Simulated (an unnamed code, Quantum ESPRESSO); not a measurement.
# AgBr (F-43m): zone-centre phonons, part 3 of 3

Which modes does AgBr (F-43m) have at the zone centre?

Quantum ESPRESSO 7.5; DFT LDA, scalar-relativistic, plane waves, GBRV ultrasoft pseudopotentials.

So far, highest optical zone-centre mode (no LO-TO term) (cm⁻¹): step 6 (zone-centre analysis) 133; step 7 (without ASR) 133.

**10. Cross-check with the unnamed code**

The same cell goes through another code, with its own cutoff. It uses its own PAW datasets, so the potentials differ. Its k mesh is centred on Γ.

This step: DFT LDA, scalar-relativistic, plane waves, PAW (unnamed code).

File input.yaml:

```yaml
crystal:
  lattice:
    - [-3.0064867479, 0.0, 3.0064867479]
    - [0.0, 3.0064867479, 3.0064867479]
    - [-3.0064867479, 3.0064867479, 0.0]
  atoms:
    - { symbol: Ag, position: [0.0, 0.0, 0.0] }
    - { symbol: Br, position: [0.75, 0.75, 0.75] }
kpoints:
  mp_grid: { grid: [6, 6, 6] }
hamiltonian:
  xc: lda
scf:
  occupations: { method: fixed }
output:
  eigenvalues: true
phonons:
  method: dfpt
  dielectric: true
  rigid_motions: translations
```

Command:

```console
> dft run input.yaml --threads 4 --pin off --max-ram 8192MiB --backend cpu --events-out ev --progress --plain --runs-dir out
```

Numbers of over 12 decimals in the logs are rounded to 6 here.

The program printed:

```text
Engine: dft, aarch64-unknown-linux-gnu
Pseudopotentials: kind: paw
Pseudopotential: Ag, paw, valence charge 19, recommended cutoff 420 eV (normal), Ag.paw
Pseudopotential: Br, paw, valence charge 7, recommended cutoff 420 eV (normal), Br.paw
Functional definition: SPW92
  exchange = slater_x
  correlation = pw_c
Crystal: 2 atoms, lattice volume = 54.351 Å³
Basis set: ecut = 420 eV, 1067 PW (Γ), exchange–correlation on 60×60×60 points (8 copies of the dense FFT grid, shifted against one another)
Bands: 17, of which v1, the nominal top of the filled ones, is band 13 counted from 1 (12 counted from 0)
Symmetry: 24 space group operations
k-points: 46 of 216 (irreducible under 4 space group operations, time reversal used)
Non-local potential: Ag, projectors of the file, l = 0: 3, l = 1: 2, l = 2: 2, l = 3: 1
Non-local potential: Br, projectors of the file, l = 0: 2, l = 1: 2, l = 2: 2
PAW form: soft (Blöchl's): semilocal exchange-correlation on the pseudo side does not see the compensation charge
PAW frozen core: Ag, regenerated for the run's functional, and the local potential with it (the file was generated under x = pbe(κ = 0.804, μ = 0.219515), c = pbe(β = 0.066725))
PAW frozen core: Br, regenerated for the run's functional, and the local potential with it (the file was generated under x = pbe(κ = 0.804, μ = 0.219515), c = pbe(β = 0.066725))
PAW one-centre angular grid: Ag, 590 points (default); XC on 64 Gauss nodes
PAW one-centre angular grid: Br, 110 points (default); XC on 64 Gauss nodes
Initial density: superposition of atomic densities (neutral atoms: chi_scale 0, normalization atom), corrected by the library's trained network
Initial wavefunctions: pseudopotential atomic-orbital guess
Functional: x = slater, c = lda
SCF iter   1: F=—  HF=-10152.418792 eV  |F-HF|=—  |Δ(HF+E_count)|=         —  Δρ=8.56e-3  dr2=3.40e-2  ethr=1.77e-3  ⟨swp⟩=5.7  Hψ=3518  notcnv=0  defer=89
preconditioner: auto → none  [insulator: Δε(μ)=0.560 eV  Ē_g=10.520 eV  n_scr=14 (ndim 8)  ℏωp=21.4 eV  f_vac=0.156  ε∞_Penn≈5.1]
SCF iter   2: F=—  HF=-10152.411954 eV  |F-HF|=—  |Δ(HF+E_count)|=   6.84e-3  Δρ=4.55e-3  dr2=8.17e-3  ethr=1.31e-4  ⟨swp⟩=2.6  Hψ=1687  notcnv=0  defer=90
SCF iter   3: F=—  HF=-10152.409627 eV  |F-HF|=—  |Δ(HF+E_count)|=   2.33e-3  Δρ=1.74e-3  dr2=7.38e-4  ethr=3.14e-5  ⟨swp⟩=2.8  Hψ=1372  notcnv=0  defer=90
SCF iter   4: F=—  HF=-10152.409480 eV  |F-HF|=—  |Δ(HF+E_count)|=   1.46e-4  Δρ=3.86e-4  dr2=5.19e-5  ethr=2.84e-6  ⟨swp⟩=2.1  Hψ=1204  notcnv=0  defer=90
SCF iter   5: F=—  HF=-10152.409469 eV  |F-HF|=—  |Δ(HF+E_count)|=   1.10e-5  Δρ=3.54e-5  dr2=2.91e-7  ethr=1.99e-7  ⟨swp⟩=2.1  Hψ=1156  notcnv=0  defer=11
SCF iter   6: F=—  HF=-10152.409452 eV  |F-HF|=—  |Δ(HF+E_count)|=   1.70e-5  Δρ=3.79e-6  dr2=7.56e-9  ethr=1.12e-9  ⟨swp⟩=1.9  Hψ=1166  notcnv=0  defer=1
SCF iter   7: F=—  HF=-10152.409452 eV  |F-HF|=—  |Δ(HF+E_count)|=   1.44e-9  Δρ=6.05e-7  dr2=1.06e-10  ethr=2.91e-11  ⟨swp⟩=2.1  Hψ=1191  notcnv=0  defer=1
SCF iter   8: F=-10152.409452 eV  HF=-10152.409452 eV  |F-HF|=0.00e0  |Δ(HF+E_count)|=  1.64e-11  Δρ=5.52e-8  dr2=8.39e-13  ethr=1.00e-12  ⟨swp⟩=9.0  Hψ=4739  notcnv=0
SCF 1 converged in 8 iterations: F = -10152.409452 eV  dr2 = 8.39e-13
  greatest PAW one-centre occupation: 1.002 electrons in one spin orbital (limit 2), on the Ag atom at site 0 (counted from 0), in its partial waves of l = 0
NSCF: frozen V_eff on 3 k-points
DFPT response loops at Γ: preconditioner auto → none (the input reference at scf.mixing.eps_inf says where Resta's filter doesn't serve); β = 0.50; Broyden in place of MSR1
── the response to a field inside a basis, on 8×8×8 k-points: an SCF that follows is theirs, and a resumed run solves both again ──
Bands: 14, of which v1, the nominal top of the filled ones, is band 13 counted from 1 (12 counted from 0)
k-points: 60
Initial density: handed on by an earlier stage of this run
Initial wavefunctions: pseudopotential atomic-orbital guess (no wavefunctions were taken with the density)
Eigensolver: Dense (60 Hₖ)
SCF iter   1: F=—  HF=-10152.408697 eV  |F-HF|=—  |Δ(HF+E_count)|=         —  Δρ=1.91e-4  dr2=8.30e-6  ethr=1.00e-1
preconditioner: auto → none  [insulator: Δε(μ)=0.732 eV  Ē_g=8.105 eV  n_scr=14 (ndim 8)  ℏωp=21.4 eV  f_vac=0.145  ε∞_Penn≈8.0]
SCF iter   2: F=—  HF=-10152.408696 eV  |F-HF|=—  |Δ(HF+E_count)|=   1.67e-6  Δρ=9.13e-5  dr2=1.36e-6  ethr=3.19e-8
SCF iter   3: F=—  HF=-10152.408696 eV  |F-HF|=—  |Δ(HF+E_count)|=   6.29e-8  Δρ=4.54e-5  dr2=2.19e-7  ethr=5.23e-9
SCF iter   4: F=-10152.408696 eV  HF=-10152.408696 eV  |F-HF|=2.94e-8  |Δ(HF+E_count)|=   5.45e-8  Δρ=1.97e-5  dr2=8.64e-8  ethr=8.43e-10
SCF 1 converged in 4 iterations: F = -10152.408696 eV  dr2 = 8.64e-8
DFPT response loops at Γ: mixed as the last ones told, above
WARN: field response: ε∞ stands inside a basis, on 8×8×8 points; the force constants stand on the 6×6×6 k-mesh, whose period is 11.23 times the interband length at k = (0.0000, 0.0000, 0.0000), direct gap 0.667 eV, under 14: take them and everything formed from them as unconverged, and compare with a denser kpoints.mp_grid
SCF converged after 8 iterations
Free energy (F): -10152.409452 eV
Harris-Foulkes:  -10152.409452 eV  (|F-HF|=0.00e0)
Internal energy: -10152.409452 eV  (E = F + TS)
E sigma→0 (E₀):  -10152.409452 eV
Fermi energy:    6.202517 eV
--- Per-component energies (eV) ---
  E_band       = -419.687883
  E_kinetic    = 662.923836
  E_local      = -3710.856266  (includes V_loc(G=0)·N_el)
  E_nonlocal   = 160.920279
  E_hartree    = 1617.203454
  E_xc         = -443.594356
  E_vxc        = -337.820800  (∫ρ·V_xc dr)
  E_paw        = -5933.688840  (= ΣΔE_a)
  E_vpaw       = -429.262132  (= ΣTr[D̂ρ^β])
  E_aug_tail   = 0.000252  (compensation charges beyond the density's cutoff)
  E_ewald      = -2506.249129
  E_core_change = 0.931319  (= ΣΔE_core)
  E_smearing   = -0.000000  (= −TS)
  E_closure    = 0.000000  (closes the sum)
  Σ components = -10152.409452   (vs F -10152.409452, Δ=0.00e0)
--- Band table (eV; the first three rows and the last of 46) ---
  k-point 0: bands = [... 9 lower, 3.3058, 6.2025, 6.2025, 6.2025, 6.8698, 13.1581, 13.1581, 13.1581]
  k-point 1: bands = [... 9 lower, 3.2984, 5.2129, 6.0193, 6.0193, 7.9178, 12.5786, 13.4415, 13.4415]
  k-point 2: bands = [... 9 lower, 3.3252, 4.0448, 5.6399, 5.6399, 8.9329, 12.5285, 13.6704, 13.6704]
  k-point 45: bands = [... 9 lower, 3.4620, 3.7971, 4.3513, 4.3513, 10.0387, 11.0139, 14.6512, 16.7129]
--- Phonons (Γ-DFPT): 2 representative perturbations + reference, on 46 of 216 k-points (Σ response iterations 6) ---
  k mesh reduced under 4 symmetry operations, with k and −k counted as one. Each operation leaves every solved perturbation unchanged. A smaller set is not considered because the run solves the response to a homogeneous field
  ASR residual: 3.163e-5 → 0.000e0 eV/Å²; symmetrization residual: 2.322e-6 eV/Å²
  ASR residual per site (eV/Å²): 1.13e-5 3.16e-5
  Γ frequencies (cm⁻¹): 0.00 0.00 0.00 130.44 130.44 130.44
  ε∞ (high-frequency dielectric tensor):
        5.542078    -0.000000     0.000000
       -0.000000     5.542078     0.000000
        0.000000     0.000000     5.542078
  ε⁰ (static dielectric tensor: ions relaxed, cell fixed):
        7.428598    -0.000000     0.000000
       -0.000000     7.428598    -0.000000
        0.000000    -0.000000     7.428598
  ε⁰ − ε∞ (ionic part):
        1.886520    -0.000000     0.000000
       -0.000000     1.886520    -0.000000
        0.000000    -0.000000     1.886520
  softest optical mode at Γ: 130.44 cm⁻¹; the repairs (sum rule, projections) moved no ω² at Γ by more than (0.39 cm⁻¹)²
  Born effective charges Z* (e; rows j = field, columns β = displacement):
    site 0:
         1.27569    0.00000    0.00000
        -0.00000    1.27569   -0.00000
         0.00000    0.00000    1.27569
    site 1:
        -1.27569   -0.00000   -0.00000
         0.00000   -1.27569    0.00000
        -0.00000   -0.00000   -1.27569
  Z* charge neutrality: 3.065e-4 e pre-enforcement
  solved inside a basis spanned on kpoints, on 8×8×8 k-points transformed towards the longest dipole: ε∞ is read to err by 1.4e-2, Z* by 2.0e-2 e (field_mesh: kpoints solves on kpoints); Z* is corrected for what the basis lacks
  optical modes at Γ without the LO–TO term, one row a degenerate level:
      ω (cm⁻¹)  modes    IR ((D/Å)²/amu)
        130.44      3             2.4538
  optical modes at Γ + LO–TO along q̂ = [1.0000, 0.0000, 0.0000]:
      ω (cm⁻¹)  modes    IR ((D/Å)²/amu)
        130.44      2             1.6359
        151.02      1             0.8179
  optical modes at Γ + LO–TO along q̂ = [0.0000, 1.0000, 0.0000]:
      ω (cm⁻¹)  modes    IR ((D/Å)²/amu)
        130.44      2             1.6359
        151.02      1             0.8179
  optical modes at Γ + LO–TO along q̂ = [0.0000, 0.0000, 1.0000]:
      ω (cm⁻¹)  modes    IR ((D/Å)²/amu)
        130.44      2             1.6359
        151.02      1             0.8179
```

Wall time 20 s (4 threads of Arm Neoverse N1, shared host); peak memory 0.49 GiB; 68 s of CPU time.

Read from the output:

```
gap on the k-mesh                                : 0.6673 eV
sum-rule residual before enforcement             : 3.16e-5 eV/Å²
miss of the charge sum rule                      : 3.07e-4 e
estimated error of the dielectric tensor         : 0.01433
estimated error of the Born charges              : 0.01958 e
highest optical zone-centre mode (no LO-TO term) : 130.4 cm⁻¹
lowest optical zone-centre mode                  : 130.4 cm⁻¹
mean high-frequency dielectric constant          : 5.542
largest Born charge in size (third of the trace) : 1.276 e
mean static dielectric constant                  : 7.429
highest mode moved by the LO-TO term             : 151.0 cm⁻¹
```

Transverse modes. Infrared lines, with heights relative to the strongest:

| position (cm⁻¹) | label | IR intensity ((D/Å)²/amu), degenerate modes summed, relative |
| --- | --- | --- |
| 130 | T2 | 100 |

The log warns that the force constants on this k mesh are to be taken as unconverged.

**11. Side by side: QE GBRV and the unnamed code, PAW**

Worked out from the results:

| Property | Result |
| --- | --- |
| root-mean-square difference | 2.38 cm⁻¹ |
| largest difference | 2.38 cm⁻¹ |

Frequencies side by side, by row:

| q (reciprocal lattice) | mode | QE GBRV (cm⁻¹) | unnamed code, PAW (cm⁻¹) |
| --- | --- | --- | --- |
| 0 0 0 | 1 | 0 | 0 |
| 0 0 0 | 2 | 0 | 0 |
| 0 0 0 | 3 | 0 | 0 |
| 0 0 0 | 4 | 132.8 | 130.4 |
| 0 0 0 | 5 | 132.8 | 130.4 |
| 0 0 0 | 6 | 132.8 | 130.4 |

The two runs side by side. Further quantities:

| quantity | QE GBRV | unnamed code, PAW |
| --- | --- | --- |
| mean ε∞ | 7.507 | 5.542 |
| largest Born charge in size (e; the first before, the second after the charge sum rule) | 1.444 | 1.276 |
| summed IR intensity ((D/Å)²/amu) | 3.039 | 2.454 |

At the zone centre the largest difference (acoustic modes at Γ apart) is 2 % of the highest mode; ε∞ differs by 35 %.

**12. What came out**

```json
{
 "space group after relaxation": "F-43m",
 "volume per atom": "27.2 Å³",
 "gap on the k-mesh": "0.660 eV",
 "highest optical zone-centre mode (no LO-TO term)": "132.8 cm⁻¹",
 "highest mode moved by the LO-TO term (probably not converged in the k mesh)": "151.4 cm⁻¹",
 "mean high-frequency dielectric constant (probably not converged in the k mesh)": "7.51",
 "largest Born charge in size (third of the trace) (probably not converged in the k mesh)": "1.44 e",
 "mean static dielectric constant (probably not converged in the k mesh)": "9.76",
 "imaginary optical modes at the zone centre (no q mesh in this session)": "none",
 "largest difference from the unnamed code, PAW": "2.38 cm⁻¹"
}
```

In words: At the LDA level the optical modes of AgBr (F-43m) at the zone centre (no LO-TO term) lie at 133 cm⁻¹. Along the directions run, the highest mode that the macroscopic field moves lies at 151 cm⁻¹. Lattice motion raises the mean dielectric constant from 7.507 to 9.761. ε∞, the Born charges and what follows from them are probably not converged in the k mesh. The Lyddane-Sachs-Teller relation holds: (ωLO/ωTO)² is 1.30 and ε₀/ε∞ is 1.30. QE GBRV and the unnamed code, PAW differ by 2.4 cm⁻¹ in the root mean square and by 2.4 cm⁻¹ at most, 1.8 % of the highest mode compared (acoustic modes at Γ left out); the two use different potentials, and the cell was not relaxed for the second set. The mean ε∞ is 7.507 against 5.542: the first is summed on the ground state's k mesh, while the unnamed code refines the mesh of its field response, and the potentials differ. These are harmonic frequencies at zero temperature: anharmonic shifts and linewidths and thermal expansion are left out. The LDA runs differ in the fit of the correlation energy, Perdew-Zunger in some and Perdew-Wang in others. The unnamed code's log warns that force constants on this k mesh are to be taken as unconverged, an error that the frequencies of both programs share. The structure comes from a database and need not be the phase that is stable at ambient conditions.

[Host names and launcher messages were left out of these logs when they were recorded.]

[Logs are printed without paths, hosts, clocks, repeated set-up lines and the standing remarks that a program may print on its own settings, such as how far it seeks lower states.]

[Hosts, paths, dates, database ids (printed as entryN), source tags and the programs' standing remarks are cut or masked in the printed files.]
